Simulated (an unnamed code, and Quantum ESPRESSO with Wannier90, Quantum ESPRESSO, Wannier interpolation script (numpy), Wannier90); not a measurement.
**WC in the unnamed code and in Quantum ESPRESSO with Wannier90**

The same cell of WC goes through two programs. Which numbers are robust?

Program: unnamed code, and Quantum ESPRESSO with Wannier90. Level of theory: PBE, plane waves, spinors with spin–orbit coupling; Wannier interpolation. Results are calculated unless marked as measured.

Report form: the programs' logs are mostly left out.

## (1) The structure

Symmetry: P-6m2, No. 187, hexagonal system. Conventional cell: a = 2.907 Å, b = 2.907 Å, c = 2.837 Å, α = 90.00°, β = 90.00°, γ = 120.00°. Nearest to W lie 6 C at 2.20 Å. Nearest to C lie 6 W at 2.20 Å. Farther neighbours are not listed.

Structure file:

```cif
data_structure
_symmetry_space_group_name_H-M 'P-6m2'
_symmetry_Int_Tables_number 187
_cell_length_a 2.9065
_cell_length_b 2.9065
_cell_length_c 2.8366
_cell_angle_alpha 90.000
_cell_angle_beta 90.000
_cell_angle_gamma 120.000
_cell_volume 20.75
loop_
_atom_site_label
_atom_site_type_symbol
_atom_site_symmetry_multiplicity
_atom_site_Wyckoff_symbol
_atom_site_fract_x
_atom_site_fract_y
_atom_site_fract_z
_atom_site_occupancy
W1 W 1 a 0.00000 0.00000 0.00000 1
C1 C 1 f 0.66667 0.33333 0.50000 1
```

The cell is taken from the Crystallography Open Database. 

## (2) Self-consistent run, the unnamed code

A spin Hall current needs spin–orbit coupling here, so the states are spinors from the start. The run fixes the density and the energy scale for the windows of the Wannier step. A path through the zone is solved too, as a test for the model.

The input, input.yaml:

```yaml
crystal:
  lattice:
    - [2.9065, 0.0, 0.0]
    - [-1.45325, 2.5171028361, 0.0]
    - [0.0, 0.0, 2.8366]
  atoms:
    - { symbol: W, position: [0.0, 0.0, 0.0] }
    - { symbol: C, position: [0.6666666667, 0.3333333333, 0.5] }
kpoints:
  mp_grid: { grid: [8, 8, 7] }
  band_path:
    path:
      - [0.0, 0.0, 0.0]
      - [0.5, 0.0, 0.0]
      - [0.3333333333, 0.3333333333, 0.0]
      - [0.0, 0.0, 0.0]
      - [0.0, 0.0, 0.5]
      - [0.5, 0.0, 0.5]
    npoints: 15
scf:
  occupations: { method: fermi_dirac, width: 0.05 }
  n_extra_bands: 18
  max_iter: 120
hamiltonian:
  xc: pbe
  pseudopotentials: { kind: nc_fr }
magnetization:
  noncollinear: true
  spin_orbit: true
basis:
  ecutwfc: 890.0
output:
  write_bands: true
  eigenvalues: true
checkpoint:
  write: ck
```

The run is started by

```console
dft run input.yaml --threads 2 --pin off --max-ram 6144MiB --backend cpu --events-out ev --progress --plain --runs-dir out
```

Run time: 21 s. Hardware: 2 threads of Arm Neoverse V1, shared host; peak memory 0.39 GiB; 42 s of CPU time.

Numbers from this step:

* Fermi energy: 20.67 eV

The run, held to time reversal, converged; its Fermi energy lies at 20.67 eV on this program's zero.

The cutoff lies under the one recommended for these potentials, to save time; total energies need not be converged at it.

## (3) Wannier functions

Hall sums need up to millions of k-points, far too many to solve directly. Wannier functions carry the Hamiltonian from a coarse mesh to any point. States in the frozen window are kept exactly on the mesh, and the wide outer window gives the s and p orbitals states to project on.

Trial orbitals: W 6s, W 6p, W 5d, C 2s and C 2p (26 spinor functions). The windows are counted from the Fermi energy of the run before: outer to 48.0 eV above it, frozen to 3.0 eV.

input.yaml, the sections that differ from step 2:

```yaml
kpoints:
  mp_grid: { grid: [8, 8, 7] }
checkpoint:
  read: ck
  post_process_only: true
output:
  wannier:
    kmesh: [5, 5, 5]
    projections:
      - { species: W, l: s, shell: 6 }
      - { species: W, l: p, shell: 6 }
      - { species: W, l: d, shell: 5 }
      - { species: C, l: s, shell: 2 }
      - { species: C, l: p, shell: 2 }
    seedname: w
    disentanglement: { window: [5.95, 68.67], frozen_window: [5.95, 23.67] }
# crystal, scf, hamiltonian, magnetization, basis: as in step 2
```

Run time: 46 s. Hardware: 2 threads; peak memory 0.84 GiB; 89 s of CPU time.

The run warns that some states missed the solver's threshold; the test on the path below shows whether that reached the model.

The run wrote the overlaps, projections and energies for the next step.

## (4) Sums over the zone

Now the model is summed over the zone. Several meshes show the convergence; the finer ones use the symmetry of the state to skip equivalent points.

A script picks the subspace from the projections, lowers the spread by a short descent, and takes spin and orbital operators from the orthonormalised projections. Pairs of states closer than 0.02 eV are damped in the spin and orbital sums (the key broadening serves the optics alone). Meshes are rounded to multiples of the Wannier mesh, and the results are averaged over the point group, which imposes its zeros and equalities. The tops of the windows are set anew from the energies on the Wannier mesh. The key l_leaves_out drops the listed p shells from the orbital operator. 

The input, berry.in:

```
seed = w
model = projections
fermi_energy = 20.66626
temperature = 100
threads = 2
electrons = 10
meshes = 30 30 30  65 65 65  95 95 95
reduce_mesh = true
outer_window = 5.95 67.82
frozen_window = 5.95 23.67
subspace_iterations = 15
spread_steps = 150
start = atomic
l_leaves_out = 2  # p shells of the metals
broadening = 0.2
plane = -0.5 -0.0 -0.5  1 0 0  0 0 1
plane_points = 61
node_window = 0.2
node_mesh = 14
bands_file = bands.tsv
path = 0 0 0  0.5 0 0  0.33333333 0.33333333 0  0 0 0  0 0 0.5  0.5 0 0.5
check_window = 1.5
```

The run is started by

```console
python berry.py berry.in
```

Elapsed: 94 s, on 2 threads; peak memory 0.38 GiB; 2.7 min of CPU time.

Counting electrons on the dense mesh moves the Fermi energy by -71 meV from the typed one; the mesh and smearing of the self-consistent run and the miss of the model all enter. All sums of the script use the moved value.

The model follows the run's bands within 1.5 eV of the Fermi energy to 24 meV r.m.s. and 138 meV at worst, inside the 50 and 400 meV that were set as limits.

On the meshes from coarse to fine the spin Hall component z:xy at 100 K reads -132, -81 and -96 (hbar/e) S/cm. The last step changes it by about 16 %, so the sum is not converged.

T = 100 K, mesh [95, 95, 95]. Table of spin Hall conductivity by shift of the Fermi energy, zero at the neutral filling; values in (hbar/e) S/cm:

| shift of the Fermi energy (eV) | z:xy | x:yz | y:zx |
| --- | --- | --- | --- |
| -1.50 | -269 | 165 | -211 |
| -1.40 | -245 | 58.2 | -51.7 |
| -1.35 | -236 | 80.7 | 42.8 |
| -1.25 | -247 | -36.3 | 74.6 |
| -1.20 | -260 | -106 | 161 |
| -1.10 | -298 | -156 | 159 |
| -1.00 | -406 | -181 | 147 |
| -0.95 | -518 | -157 | 189 |
| -0.85 | -664 | -181 | 173 |
| -0.75 | -696 | -262 | 163 |
| -0.70 | -675 | -334 | 153 |
| -0.60 | -660 | -369 | 123 |
| -0.55 | -685 | -357 | 83.5 |
| -0.45 | -694 | -335 | 30.1 |
| -0.35 | -703 | -310 | 20.7 |
| -0.30 | -665 | -275 | 38.1 |
| -0.20 | -350 | -195 | 146 |
| -0.10 | -204 | -148 | 160 |
| -0.05 | -145 | -151 | 94.8 |
| 0.00 | -96.5 | -130 | 67.9 |
| 0.05 | -63.7 | -129 | 35.1 |
| 0.10 | -16.2 | -134 | -28.4 |
| 0.20 | 30.2 | -120 | -74.7 |
| 0.30 | 78 | -95.1 | -104 |
| 0.35 | 108 | -90.7 | -148 |
| 0.45 | 143 | -95.5 | -121 |
| 0.55 | 182 | -96.3 | -103 |
| 0.60 | 176 | -102 | -56.5 |
| 0.70 | 148 | 61.3 | -9.1 |
| 0.75 | 127 | 4.8 | -11.1 |
| 0.85 | 80.7 | 31.3 | 3.5 |
| 0.95 | 77.1 | 69.3 | 57.5 |
| 1.00 | 76.6 | 89 | 100 |
| 1.10 | 116 | 118 | 136 |
| 1.20 | 144 | 142 | 185 |
| 1.25 | 153 | 162 | 172 |
| 1.35 | 170 | 176 | 118 |
| 1.40 | 180 | 203 | 150 |
| 1.50 | 192 | 219 | 99.5 |

## (5) The state with spin–orbit coupling, Quantum ESPRESSO

The second program starts from the same cell.

The input, scf.in:

```
&control
  calculation = 'scf', prefix = 'w', outdir = './tmp', pseudo_dir = './pseudo'
/
&system
  ibrav = 0, nat = 2, ntyp = 2
  ecutwfc = 70
  occupations = 'smearing', smearing = 'fd', degauss = 0.003675
  nbnd = 37
  noncolin = .true., lspinorb = .true.
/
&electrons
  conv_thr = 1e-09, mixing_beta = 0.2, mixing_mode = 'local-TF', electron_maxstep = 100
/
CELL_PARAMETERS angstrom
 2.90650000 0.00000000 0.00000000
 -1.45325000 2.51710284 0.00000000
 0.00000000 0.00000000 2.83660000
ATOMIC_SPECIES
 W 1.0 W.upf
 C 1.0 C.upf
ATOMIC_POSITIONS crystal
 W 0.00000000 0.00000000 0.00000000
 C 0.66666667 0.33333333 0.50000000
K_POINTS automatic
 8 8 7 0 0 0
```

The run is started by

```console
OMP_NUM_THREADS=1 mpirun -n 2 pw.x -nk 2 -in scf.in > scf.out
```

Numbers from this step:

* Fermi energy: 20.67 eV

The run, held to time reversal, converged; its Fermi energy lies at 20.67 eV on this program's zero.

## (6) Non-self-consistent run

This interface needs every point of a uniform mesh, without symmetry, and many empty states for the outer window.

The input, nscf.in:

```
&control
  calculation = 'nscf', prefix = 'w', outdir = './tmp', pseudo_dir = './pseudo', verbosity = 'low'
/
&system
  ibrav = 0, nat = 2, ntyp = 2
  ecutwfc = 70
  occupations = 'smearing', smearing = 'fd', degauss = 0.003675
  nbnd = 62
  noncolin = .true., lspinorb = .true.
  nosym = .true., noinv = .true.
/
&electrons
  conv_thr = 1e-09, mixing_beta = 0.2, mixing_mode = 'local-TF', electron_maxstep = 100, diago_full_acc = .true.
/
CELL_PARAMETERS angstrom
 2.90650000 0.00000000 0.00000000
 -1.45325000 2.51710284 0.00000000
 0.00000000 0.00000000 2.83660000
ATOMIC_SPECIES
 W 1.0 W.upf
 C 1.0 C.upf
ATOMIC_POSITIONS crystal
 W 0.00000000 0.00000000 0.00000000
 C 0.66666667 0.33333333 0.50000000
K_POINTS crystal
125
 0.0000000000 0.0000000000 0.0000000000 0.00800000
 0.0000000000 0.0000000000 0.2000000000 0.00800000
 0.0000000000 0.0000000000 0.4000000000 0.00800000
 ... (the rest of the uniform mesh)
```

The run is started by

```console
OMP_NUM_THREADS=1 mpirun -n 2 pw.x -nk 2 -in nscf.in > nscf.out
```

## (7) The interface to Wannier90

Overlaps between neighbouring points give spreads and the position operator; the spin matrices serve the spin current.

The input, pw2wan.in:

```
&inputpp
  outdir = './tmp', prefix = 'w', seedname = 'w'
  write_mmn = .true., write_amn = .true., write_spn = .true., spn_formatted = .true.
/
```

The run is started by

```console
OMP_NUM_THREADS=1 mpirun -n 2 pw2wannier90.x -in pw2wan.in > pw2wannier90.out
```

## (8) Wannier90

Wannier90 first disentangles the subspace, then fixes the gauge.

The input, w.win:

```
num_wann = 26
num_bands = 54
exclude_bands = 1-8
dis_win_max = 64.59
dis_froz_max = 23.67
dis_num_iter = 200
dis_conv_tol = 1e-7
dis_mix_ratio = 0.8
num_iter = 200
conv_tol = 1e-6
conv_window = 4
num_print_cycles = 50
guiding_centres = true
spinors = true
spn_formatted = true
write_u_matrices = true
begin projections
f=0.000000,0.000000,0.000000:s;p;d
f=0.666667,0.333333,0.500000:s;p
end projections
begin unit_cell_cart
ang
 2.90650000 0.00000000 0.00000000
 -1.45325000 2.51710284 0.00000000
 0.00000000 0.00000000 2.83660000
end unit_cell_cart
begin atoms_frac
W 0.00000000 0.00000000 0.00000000
C 0.66666667 0.33333333 0.50000000
end atoms_frac
mp_grid = 5 5 5
begin kpoints
 0.0000000000 0.0000000000 0.0000000000
 0.0000000000 0.0000000000 0.2000000000
 0.0000000000 0.0000000000 0.4000000000
 ... (the rest of the uniform mesh)
end kpoints
```

The run is started by

```console
OMP_NUM_THREADS=1 mpirun -n 2 wannier90.x w > wannier90.out
```

This step gave:

| Quantity | Value |
| --- | --- |
| gauge-invariant spread | 18.57 Å² |
| diagonal spread | 0.01091 Å² |
| off-diagonal spread | 4.636 Å² |
| total spread | 23.22 Å² |

Interpolated by postw90 (geninterp) along a path through the zone, the model misses the run's bands near the Fermi energy by 16 meV r.m.s. (84 meV at most).

## (9) Interpolation on dense meshes

The same sums are made on Wannier90's model.

A script takes Wannier90's subspace and gauge as they are, with no iterations of its own, and reads the exact spin matrices. Pairs of states closer than 0.02 eV are damped in the spin and orbital sums (the key broadening serves the optics alone). Meshes are rounded to multiples of the Wannier mesh, and the results are averaged over the point group, which imposes its zeros and equalities. The key l_leaves_out drops the listed p shells from the orbital operator. 

The input, berry.in:

```
seed = w
model = wannier90
reduce_mesh = true
fermi_energy = 20.66551
temperature = 100
threads = 2
electrons = 10
meshes = 30 30 30  65 65 65  95 95 95
outer_window = 5.9 64.59
frozen_window = 5.9 23.67
l_leaves_out = 2  # p shells of the metals
broadening = 0.05
plane = -0.0 -0.5 -0.5  0 1 0  0 0 1
plane_points = 61
node_window = 0.2
node_mesh = 14
```

The run is started by

```console
python berry.py berry.in
```

Run time: 80 s. Hardware: 2 threads; peak memory 0.37 GiB.

Counting electrons on the dense mesh moves the Fermi energy by -75 meV from the typed one; the mesh and smearing of the self-consistent run and the miss of the model all enter. All sums of the script use the moved value.

The model follows the run's bands within 1.5 eV of the Fermi energy to 16 meV r.m.s. and 84 meV at worst, inside the 50 and 400 meV that were set as limits.

On the meshes from coarse to fine the spin Hall component z:xy at 100 K reads -144, -102 and -112 (hbar/e) S/cm. The last step changes it by about 9 %.

## (10) Side by side

Potentials: norm-conserving in the unnamed code, norm-conserving in Quantum ESPRESSO (the same PseudoDojo files). Cutoffs 890 and 952.4 eV, self-consistent meshes 8×8×7 and 8×8×7, smearing 0.05 and 0.05 eV.

| quantity | unnamed code | Quantum ESPRESSO |
| --- | --- | --- |
| spin Hall conductivity ((hbar/e) S/cm) | -96 | -112 |
| miss along the path near the Fermi energy, r.m.s. (eV) | 0.02351 | 0.0162 |

The runs together, line z:xy. Table of spin Hall conductivity, z:xy by shift of the Fermi energy, zero at the neutral filling; values in (hbar/e) S/cm:

| shift of the Fermi energy (eV) | unnamed code | Quantum ESPRESSO |
| --- | --- | --- |
| -1.50 | -269 | -274 |
| -1.40 | -245 | -255 |
| -1.35 | -236 | -250 |
| -1.25 | -247 | -258 |
| -1.20 | -260 | -272 |
| -1.10 | -298 | -314 |
| -1.00 | -406 | -400 |
| -0.95 | -518 | -487 |
| -0.85 | -664 | -685 |
| -0.75 | -696 | -719 |
| -0.70 | -675 | -704 |
| -0.60 | -660 | -686 |
| -0.55 | -685 | -694 |
| -0.45 | -694 | -697 |
| -0.35 | -703 | -711 |
| -0.30 | -665 | -691 |
| -0.20 | -350 | -384 |
| -0.10 | -204 | -223 |
| -0.05 | -145 | -163 |
| 0.00 | -96.5 | -112 |
| 0.05 | -63.7 | -74.5 |
| 0.10 | -16.2 | -38.6 |
| 0.20 | 30.2 | 15.4 |
| 0.30 | 78 | 61.9 |
| 0.35 | 108 | 93.8 |
| 0.45 | 143 | 130 |
| 0.55 | 182 | 174 |
| 0.60 | 176 | 168 |
| 0.70 | 148 | 146 |
| 0.75 | 127 | 127 |
| 0.85 | 80.7 | 79.2 |
| 0.95 | 77.1 | 73.8 |
| 1.00 | 76.6 | 70.9 |
| 1.10 | 116 | 116 |
| 1.20 | 144 | 148 |
| 1.25 | 153 | 154 |
| 1.35 | 170 | 173 |
| 1.40 | 180 | 174 |
| 1.50 | 192 | 180 |

## (11) Summary of results

| Quantity | Value |
| --- | --- |
| spin Hall conductivity, the unnamed code | -96 (hbar/e) S/cm |
| spin Hall conductivity, Quantum ESPRESSO | -112 (hbar/e) S/cm |

What this shows: The spin Hall conductivities, -96 and -112, differ by 14 % of the larger, about the size of the last mesh step (16). In doubt for the unnamed code: the spin Hall value (not converged in the mesh). In doubt for Quantum ESPRESSO: the spin Hall value (not converged in the mesh). Over the scan the two curves (z:xy) lie furthest apart at a shift of -0.25 eV (-480 against -534), which is 7.6 % of the larger curve's peak. Both models are summed by one script on like meshes, so this tests the states and the Wannier functions, not the sum. The spin operators differ too: projected for the unnamed code, exact for Quantum ESPRESSO. postw90, at 0 K, on coarse meshes and at the typed Fermi energy (+75 meV from the one used above), gives a spin Hall component z:xy of 8.9 on 20×20×20; sums at 0 K on such meshes scatter, so these are rough checks. Only the intrinsic part is computed; wherever there are carriers, scattering adds side-jump and skew parts of either sign.

[Logs and program files are shortened in this print: banners, set-up blocks, solver, clock and traceback lines can be left out without a mark of their own.]

[Logs are printed without paths, hosts, clocks, repeated set-up lines and the standing remarks that a program may print on its own settings, such as how far it seeks lower states.]

[Hosts, paths, dates, database ids (printed as entryN), source tags and the programs' standing remarks are cut or masked in the printed files.]

[Where a cell is said to come from a database of computed structures, the database is the Materials Project.]

[Lattice constants of own cells that a recipe calls measured were typed without a cited source.]

[This study's Quantum ESPRESSO runs used version 7.5.]
